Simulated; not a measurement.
# Quasiparticle gap of Te2Mo (layers cut from the bulk crystal)

How far does one-shot GW move the PBEsol gap of Te2Mo (layers cut from the bulk crystal)?

Method: PBEsol, then G0W0 on it, plane waves, PAW.

### Step 1. The starting structure

The cell holds 9 atoms: 6 Te and 3 Mo. Cell: a = 3.518 Å, b = 3.518 Å, c = 62.400 Å, α = 90.0°, β = 90.0°, γ = 120.0°. It derives from Te2Mo. Regions: layer 1, 3 atoms (2 Te and 1 Mo); layer 2, 3 atoms (2 Te and 1 Mo); layer 3, 3 atoms (2 Te and 1 Mo). Vacuum lies along c.

The start is a generated structure, not a measured one. At the settings of the band run the largest force is still 0.12 eV/Å. Spin-orbit coupling is left out unless a step names it. The default PAW set here is soft_2. Its files were made with PBE. The Coulomb interaction is cut off across the vacuum.

### Step 2. Relaxation

The structure is relaxed first.

This step: DFT, PBEsol-D3(BJ), plane waves, PAW.

input.yaml

```yaml
crystal:
  lattice:
    - [3.5182, 0.0, 0.0]
    - [-1.7591, 3.0468505756, 0.0]
    - [0.0, 0.0, 62.4]
  atoms:
    - { symbol: Te, position: [0.33333333, 0.66666667, 0.3591443225] }
    - { symbol: Mo, position: [0.66666667, 0.33333333, 0.388032051] }
    - { symbol: Te, position: [0.33333333, 0.66666667, 0.4169197795] }
    - { symbol: Te, position: [0.66666667, 0.33333333, 0.4711122715] }
    - { symbol: Mo, position: [0.33333333, 0.66666667, 0.5] }
    - { symbol: Te, position: [0.66666667, 0.33333333, 0.5288877285] }
    - { symbol: Te, position: [0.33333333, 0.66666667, 0.5830802205] }
    - { symbol: Mo, position: [0.66666667, 0.33333333, 0.611967949] }
    - { symbol: Te, position: [0.33333333, 0.66666667, 0.6408556775] }
  periodic: [true, true, false]
kpoints:
  mp_grid: { grid: [9, 9, 1] }
hamiltonian:
  xc: pbesol
  dispersion: d3bj
scf:
  occupations: { method: fermi_dirac, width: 0.02 }
relax:
  f_tol: 0.01
  max_steps: 100
  cell: {}
```

Launch:

```
> dft run input.yaml --threads 32 --pin off --max-ram 129024MiB --backend cuda --events-out ev --progress --plain --runs-dir out --devices 1 --max-vram 157GiB  # rebuilt from the run's record
```

Numbers of over 12 decimals in the logs are rounded to 6 here.

What it wrote:

```text
The last accepted step is kept in <dir> (removed where the run ends without a failure and the disk answers)
GPUs: using 1 of 1 available (devices: 1).
Engine: dft, aarch64-unknown-linux-gnu
Pseudopotentials: kind: paw
Pseudopotential: Te, paw, valence charge 16, recommended cutoff 420 eV (normal), Te.paw
Pseudopotential: Mo, paw, valence charge 14, recommended cutoff 420 eV (normal), Mo.paw
Functional definition: PBEsol
  exchange = pbesol_x
  correlation = pbesol_c
[...]
Crystal: 9 atoms, lattice volume = 668.892 Å³
Basis set: ecut = 420 eV, 12995 PW (Γ), exchange–correlation on 48×48×864 points (8 copies of the dense FFT grid, shifted against one another)
Bands: 83, of which v1, the nominal top of the filled ones, is band 69 counted from 1 (68 counted from 0)
Symmetry: 12 space group operations
Space group: P-6m2 (ITA 187), of the structure as read, at distance tolerance 8.7e-5 Å
k-points: 12 of 81 (time reversal used)
Non-local potential: Te, projectors of the file, l = 0: 2, l = 1: 2, l = 2: 2, l = 3: 2
Non-local potential: Mo, projectors of the file, l = 0: 3, l = 1: 2, l = 2: 2, l = 3: 1
PAW form: soft (Blöchl's): semilocal exchange-correlation on the pseudo side does not see the compensation charge
PAW frozen core: Te, regenerated for the run's functional, and the local potential with it (the file was generated under x = pbe(κ = 0.804, μ = 0.219515), c = pbe(β = 0.066725))
PAW frozen core: Mo, regenerated for the run's functional, and the local potential with it (the file was generated under x = pbe(κ = 0.804, μ = 0.219515), c = pbe(β = 0.066725))
PAW one-centre angular grid: Te, 590 points (default); XC on 64 Gauss nodes
PAW one-centre angular grid: Mo, 590 points (default); XC on 64 Gauss nodes
Initial density: superposition of atomic densities (neutral atoms: chi_scale 0, normalization atom), corrected by the library's trained network
Initial wavefunctions: pseudopotential atomic-orbital guess
[...]
Functional: x = pbesol(κ = 0.804, μ = 0.123457), c = pbesol(β = 0.046)
SCF iter   1: F=—  HF=-56108.077965 eV  |F-HF|=—  |Δ(HF+E_count)|=         —  Δρ=3.23e-3  dr2=1.22e-1  ethr=1.77e-3  ⟨swp⟩=14.8  Hψ=6278  notcnv=0  defer=2
preconditioner: auto → Resta (q_TF=auto, 2.097 Å⁻¹)  ε∞=3.2  [insulator: Δε(μ)=0.874 eV  Ē_g=7.192 eV  σ=0.020 eV  W_gap=1.00  n_scr=82 (ndim 8)  ℏωp=10.6 eV  f_vac=0.657  D(μ)=0.00/eV (n_scr^D=0)  ε∞_Penn≈3.2  vacuum switching on, ρ_ref=3.8e-3 e/Å³]
SCF iter   2: F=—  HF=-56108.084927 eV  |F-HF|=—  |Δ(HF+E_count)|=   6.96e-3  Δρ=2.17e-3  dr2=1.99e-1  ethr=8.81e-5  ⟨swp⟩=4.3  Hψ=2126  notcnv=0  defer=76
[...]
SCF iter  10: F=-56108.075831 eV  HF=-56108.075831 eV  |F-HF|=3.39e-9  |Δ(HF+E_count)|=   8.34e-8  Δρ=1.82e-6  dr2=4.59e-8  ethr=7.25e-11  ⟨swp⟩=5.2  Hψ=4813  notcnv=0
SCF 1 converged in 10 iterations: F = -56108.075831 eV  dr2 = 4.59e-8
  greatest PAW one-centre occupation: 0.999 electrons in one spin orbital (limit 2), on the Mo atom at site 4 (counted from 0), in its partial waves of l = 0
relax step   1: F+E_penalty+E_count = -56108.07583130 eV  Δ(F+E_penalty+E_count) = +0.000e0 eV  max|allowed force component| = 2.499e-1 eV/Å  Δτ_max = 0.0000 Å  P = -9.277 N/m  Ω = 668.892 Å³  fix = [c, alpha, beta]  reactions: c +0.000 N/m  (10 SCF iters, dr2 threshold 1.00e-7 eV, accepted)
[...]
relax step   2: F+E_penalty+E_count = -56108.19101811 eV  Δ(F+E_penalty+E_count) = -1.152e-1 eV  max|allowed force component| = 2.013e-1 eV/Å  Δτ_max = 0.1974 Å  P = +8.484 N/m  Ω = 611.508 Å³  energy of the carried Pulay correction = +3.780e-3 eV  fix = [c, alpha, beta]  reactions: c +0.000 N/m  (10 SCF iters, dr2 threshold 9.00e-7 eV, accepted)
[...]
relax step   3: F+E_penalty+E_count = -56108.30756149 eV  Δ(F+E_penalty+E_count) = -1.165e-1 eV  max|allowed force component| = 1.163e-1 eV/Å  Δτ_max = 0.1908 Å  P = -0.875 N/m  Ω = 639.643 Å³  energy of the carried Pulay correction = +1.885e-3 eV  fix = [c, alpha, beta]  reactions: c +0.000 N/m  (10 SCF iters, dr2 threshold 9.00e-7 eV, accepted)
[...]
relax step   4: F+E_penalty+E_count = -56108.31034931 eV  Δ(F+E_penalty+E_count) = -2.788e-3 eV  max|allowed force component| = 1.155e-2 eV/Å  Δτ_max = 0.0168 Å  P = +0.044 N/m  Ω = 638.598 Å³  energy of the carried Pulay correction = +1.954e-3 eV  fix = [c, alpha, beta]  reactions: c +0.000 N/m  (7 SCF iters, dr2 threshold 8.45e-7 eV, accepted)
[...]
relax step   5: F+E_penalty+E_count = -56108.31040176 eV  Δ(F+E_penalty+E_count) = -5.245e-5 eV  max|allowed force component| = 1.421e-3 eV/Å  Δτ_max = 0.0056 Å  P = +0.002 N/m  Ω = 638.528 Å³  energy of the carried Pulay correction = +1.959e-3 eV  fix = [c, alpha, beta]  reactions: c +0.000 N/m  (8 SCF iters, dr2 threshold 8.33e-9 eV, accepted)
[...]
relax step   6: F+E_penalty+E_count = -56108.30841060 eV  Δ(F+E_penalty+E_count) = +1.991e-3 eV  max|allowed force component| = 1.395e-3 eV/Å  Δτ_max = 0.0000 Å  P = +0.003 N/m  Ω = 638.528 Å³  fix = [c, alpha, beta]  reactions: c +0.000 N/m  stress off target by 3.45e-3 N/m on what of the cell is left free  SCF on the basis re-selected at this cell (its energy is not comparable with the rows above)  (10 SCF iters)
basis re-selected at this cell: Δ(F+E_penalty+E_count) = +1.991e-3 eV, ΔP = +0.001 N/m vs the last step (what re-selecting the basis moved, of the pressure what is left beyond the Pulay correction that the steps carried, after the strain that the cell walked since its last selection, with what the two solves' SCF thresholds leave and, on support functions, any second-order correction that the steps lacked; it is no m [...]
SCF converged after 10 iterations
Free energy (F): -56108.308411 eV
Harris-Foulkes:  -56108.308411 eV  (|F-HF|=2.44e-9)
Internal energy: -56108.308411 eV  (E = F + TS)
E sigma→0 (E₀):  -56108.308411 eV
Fermi energy:    -4.267966 eV
--- Per-component energies (eV) ---
  E_band       = -4089.721119
  E_kinetic    = 2424.901832
  E_local      = -1535185.414295  (includes V_loc(G=0)·N_el)
  E_nonlocal   = -1408.322635
  E_hartree    = 767060.415624
  E_xc         = -1294.706795
  E_vxc        = -1320.119230  (∫ρ·V_xc dr)
  E_paw        = -36943.345966  (= ΣΔE_a)
  E_vpaw       = -2721.596157  (= ΣTr[D̂ρ^β])
  E_aug_tail   = -0.000971  (compensation charges beyond the density's cutoff)
  E_ewald      = 749239.741675
  E_disp       = -4.453668  (pairwise vdW)
  E_core_change = 2.876789  (= ΣΔE_core)
  E_smearing   = -0.000000  (= −TS)
  E_closure    = 0.000000  (closes the sum)
  Σ components = -56108.308411   (vs F -56108.308411, Δ=0.00e0)
--- Forces (eV/Å), atoms counted from 1 ---
  atom   1  Te    -0.00000000     0.00000000    -0.00016875
  atom   2  Mo     0.00000000    -0.00000000    -0.00139478
  atom   3  Te     0.00000000     0.00000000    -0.00006716
  atom   4  Te     0.00000000    -0.00000000     0.00004883
  atom   5  Mo     0.00000000     0.00000000     0.00000000
  atom   6  Te     0.00000000    -0.00000000    -0.00004883
  atom   7  Te     0.00000000     0.00000000     0.00006716
  atom   8  Mo     0.00000000    -0.00000000     0.00139478
  atom   9  Te    -0.00000000     0.00000000     0.00016875
  max |Σ_I F_I| component: 2.78e-17 eV/Å
--- 2D stress c σ (N/m, compression-positive) ---
        0.003451       0.000000       0.000000
        0.000000       0.003451       0.000000
        0.000000       0.000000       0.000000
  P = ½ c Tr σ = 0.0035 N/m
--- Band table (eV; the first three rows and the last of 12) ---
[... rows of the band table ...]
  the weakly bound empty levels are not read free of the cell's end (no_gap_told)
--- Relaxed structure (5 steps of the walk, 5 accepted, 1 SCFs on fresh bases) ---
  F+E_penalty+E_count = -56108.30841060 eV   max|allowed force component| = 1.395e-3 eV/Å   (the final SCF, on the basis selected at the relaxed cell)
  cell:  # Å, volume = 638.5281 Å³
    - [3.437418, 0, 0.0]
    - [-1.718709, 2.976892, 0.0]
    - [0.0, 0.0, 62.4]
  atoms:
    - { symbol: Te, position: [0.333333, 0.666667, 0.364080] }
    - { symbol: Mo, position: [0.666667, 0.333333, 0.393163] }
    - { symbol: Te, position: [0.333333, 0.666667, 0.422308] }
    - { symbol: Te, position: [0.666667, 0.333333, 0.470924] }
    - { symbol: Mo, position: [0.333333, 0.666667, 0.500000] }
    - { symbol: Te, position: [0.666667, 0.333333, 0.529076] }
    - { symbol: Te, position: [0.333333, 0.666667, 0.577692] }
    - { symbol: Mo, position: [0.666667, 0.333333, 0.606837] }
    - { symbol: Te, position: [0.333333, 0.666667, 0.635920] }
```

Wall time 3.9 s (1 × NVIDIA GB200 with 32 threads of Arm Neoverse V2, shared host); peak memory 1.2 GiB; 25 s of CPU time.

Step by step:

```
step  energy less that of the first step (eV)  largest force component (eV/Å)  volume (Å³)
   1                                   0.0000                          0.2499       668.89
   2                                  -0.1152                          0.2013       611.51
   3                                  -0.2317                          0.1163       639.64
   4                                  -0.2345                          0.0115       638.60
   5                                  -0.2346                          0.0014       638.53
  6*                                  -0.2326                          0.0014       638.53
```

Relaxation steps marked * repeat the geometry before them on a plane-wave basis chosen anew for their cell, so energy and pressure can jump there.

The run keeps the 12 symmetry operations that it works with, so distortions that break them were not tested.

```
cell as run  before  after  change
      a (Å)   3.518  3.437  -2.3 %
      b (Å)   3.518  3.437  -2.3 %
```

The atoms that moved most (Å, along periodic axes as changes of fractional coordinates times the final cell, across vacuum about the mean position):

```
atom     dx     dy      dz  length
 Te7  0.000  0.000  -0.336   0.336
 Te3  0.000  0.000   0.336   0.336
 Mo8  0.000  0.000  -0.320   0.320
 Mo2  0.000  0.000   0.320   0.320
 Te1  0.000  0.000   0.308   0.308
 Te9  0.000  0.000  -0.308   0.308
 Te4  0.000  0.000  -0.012   0.012
 Te6  0.000  0.000   0.012   0.012
```

The program's warnings for this run: band table not solved further.

### Step 3. The PBEsol band structure

Levels along a band path and on the mesh show where this functional puts the band edges.

This step: DFT, PBEsol, plane waves, PAW.

The cell differs from the one that the last finished run ended in (c 62.400 → 57.100 Å).

input.yaml

```yaml
crystal:
  lattice:
    - [3.4374183584, 0.0, 0.0]
    - [-1.7187091792, 2.9768916218, 0.0]
    - [0.0, 0.0, 57.1]
  atoms:
    - { symbol: Te, position: [0.3333333333, 0.6666666667, 0.351464236] }
    - { symbol: Mo, position: [0.6666666667, 0.3333333333, 0.3832459711] }
    - { symbol: Te, position: [0.3333333333, 0.6666666667, 0.4150962084] }
    - { symbol: Te, position: [0.6666666667, 0.3333333333, 0.4682248637] }
    - { symbol: Mo, position: [0.3333333333, 0.6666666667, 0.5] }
    - { symbol: Te, position: [0.6666666667, 0.3333333333, 0.5317751363] }
    - { symbol: Te, position: [0.3333333333, 0.6666666667, 0.5849037916] }
    - { symbol: Mo, position: [0.6666666667, 0.3333333333, 0.6167540289] }
    - { symbol: Te, position: [0.3333333333, 0.6666666667, 0.648535764] }
  periodic: [true, true, false]
kpoints:
  mp_grid: { grid: [6, 6, 1] }
  band_path:
    path:
      - [0, 0, 0]
      - [0.5, 0, 0]
      - [0.3333333333333, 0.3333333333333, 0]
      - [0, 0, 0]
    npoints: 6
hamiltonian:
  xc: pbesol
scf:
  occupations: { method: fermi_dirac, width: 0.02 }
  n_extra_bands: 7
output:
  eigenvalues: true
  forces: true
  stress: true
```

What it wrote:

```text
[...]
GPUs: using 1 of 1 available (devices: 1).
[...]
device memory: the entry about to start is reckoned to put 13.9 GiB on a device that reports 182.5 GiB free (of which the cap on the GPU budget leaves the run 157.0 GiB)
GPU FFT provider: cuFFT
GPU libraries: cuBLAS 13.8.1, cuFFT 12.4.0, cuSOLVER 12.3.2
GPU matrix products: emulated (plane waves: as basis.precision tells), large ones in fixed point in workspaces of 1.00 GiB
Crystal: 9 atoms, lattice volume = 584.294 Å³
Basis set: ecut = 420 eV, 11351 PW (Γ), exchange–correlation on 48×48×768 points (8 copies of the dense FFT grid, shifted against one another)
Bands: 76, of which v1, the nominal top of the filled ones, is band 69 counted from 1 (68 counted from 0)
Symmetry: 12 space group operations
[...]
k-points: 7 of 36 (time reversal used)
[...]
GPU buffer pool allocated for 221184 grid points (all kernels)
GPU transforms: local potential and band sums: pruned to the plane-wave sphere, on 24×24×384
[...]
SCF iter   1: F=—  HF=-56103.863412 eV  |F-HF|=—  |Δ(HF+E_count)|=         —  Δρ=3.75e-3  dr2=1.70e-1  ethr=1.77e-3  ⟨swp⟩=12.6  Hψ=3236  notcnv=0
[...]
SCF iter  10: F=-56103.855407 eV  HF=-56103.855407 eV  |F-HF|=2.41e-8  |Δ(HF+E_count)|=   1.50e-7  Δρ=1.80e-6  dr2=4.39e-8  ethr=7.25e-11  ⟨swp⟩=17.1  Hψ=3311  notcnv=0
SCF 1 converged in 10 iterations: F = -56103.855407 eV  dr2 = 4.39e-8
[...]
NSCF: frozen V_eff on 19 k-points
SCF converged after 10 iterations
Free energy (F): -56103.855407 eV
[...]
Internal energy: -56103.855407 eV  (E = F + TS)
E sigma→0 (E₀):  -56103.855407 eV
Fermi energy:    -4.255396 eV
[...]
--- Forces (eV/Å), atoms counted from 1 ---
  atom   1  Te     0.00000000     0.00000000    -0.11963984
  atom   2  Mo     0.00000000    -0.00000000    -0.08808253
  atom   3  Te    -0.00000000     0.00000000    -0.04547611
  atom   4  Te     0.00000000    -0.00000000     0.00882412
  atom   5  Mo     0.00000000     0.00000000     0.00000000
  atom   6  Te     0.00000000    -0.00000000    -0.00882412
  atom   7  Te    -0.00000000     0.00000000     0.04547611
  atom   8  Mo     0.00000000    -0.00000000     0.08808253
  atom   9  Te     0.00000000     0.00000000     0.11963984
  max |Σ_I F_I| component: 4.63e-17 eV/Å
--- 2D stress c σ (N/m, compression-positive) ---
        7.268533       0.000000       0.000000
        0.000000       7.268533       0.000000
        0.000000       0.000000       0.000000
  P = ½ c Tr σ = 7.2685 N/m
--- Band table (eV; the first three rows and the last of 7) ---
[... rows of the band table ...]
  ° read free of the cell's end (the report's vacuum.weakly_bound_levels)
```

Elapsed: 1.9 s, on 1 × NVIDIA GB200 with 32 threads; peak memory 1.2 GiB; 6.6 s of CPU time.

The column dr2 measures how far the density is from self-consistency, as an energy; F and HF (Harris–Foulkes) agree once it is small.

Numbers from this step:

| Quantity | Value |
| --- | --- |
| filled bands | 69 |
| gap | 0.6275 eV |
| valence top at | k = (0.083, 0.000, 0.000) |
| conduction bottom at | k = (0.222, 0.222, 0.000) |
| least direct gap | 1.093 eV |
| cell height | 57.10 Å |
| thickness between outer atoms | 16.96 Å |
| ionisation potential (top face) | 4.563 eV |
| electron affinity (top face) | 3.936 eV |

Over mesh and path the gap is 0.628 eV, from k = (0.083, 0.000, 0.000) to k = (0.222, 0.222, 0.000). The least direct gap found is 1.093 eV, at k = (0.333, 0.333, 0.000).

The electronic bands at the labelled points (eV, zero at the top of the highest nominally filled band):

```
  point  band 66  band 67  band 68  band 69  band 70  band 71  band 72  band 73
      Γ    -1.07    -1.07    -0.02    -0.02     2.94     2.94     3.00     3.00
halfway    -1.19    -1.15    -1.13    -1.05     1.13     1.30     1.56     1.80
      M    -1.19    -0.66    -0.43    -0.26     1.30     1.34     1.37     1.41
halfway    -1.88    -0.70    -0.53    -0.39     1.19     1.29     1.35     1.53
      K    -2.05    -0.53    -0.38    -0.22     0.88     1.01     1.01     1.02
halfway    -1.14    -0.95    -0.83    -0.75     0.66     0.94     1.30     1.57
      Γ    -1.07    -1.07    -0.02    -0.02     2.94     2.94     3.00     3.00
```

The electronic bands as a text plot (rows in eV):

```
    2.9 |++                                                    ++
    2.7 |  +++                                             ++++
    2.5 |  +++                                             ++++
    2.2 |
    2.0 |     ++++
    1.8 |     +++++++                                  ++++
    1.6 |         ++++++        ++++               ++++++++
    1.4 |         ++++++++++++++++++       ++++++++++++++++
    1.2 |         ++++++++++    ++++++++   ++++
    0.9 |            +++              +++++++++++++++++
    0.7 |                                      ++++++++
    0.5 |
    0.3 |
    0.1 |*****                                             ******
   -0.1 |  ***                          ***                ****
   -0.3 |     ****      ***********************
   -0.6 |     ****      ***************************    ****
   -0.8 |            *******  ******       ************
   -1.0 |*****    ******                           **************
   -1.2 |  *******************                     ************
   -1.4 |     ****   ***      **               ****
   -1.6 |                       **             ****
   -1.9 |                       ******     ****
   -2.1 |                         *************
         Γ                   M           K                      Γ
```

(Continued in part 2 of 2.)

[Paths, hosts, dates, memory and timing lines, banners, echoed tables and standing remarks are left out of the program output.]

[Logs are printed without paths, hosts, clocks, repeated set-up lines and the standing remarks that a program may print on its own settings, such as how far it seeks lower states.]

[Runs of the session that timed out or met a known fault of the program may be left out.]

[Cells called generated may have been cut or substituted from an entry of the Crystallography Open Database or the Materials Project.]

[Hosts, paths, dates, database ids (printed as entryN), source tags and the programs' standing remarks are cut or masked in the printed files.]
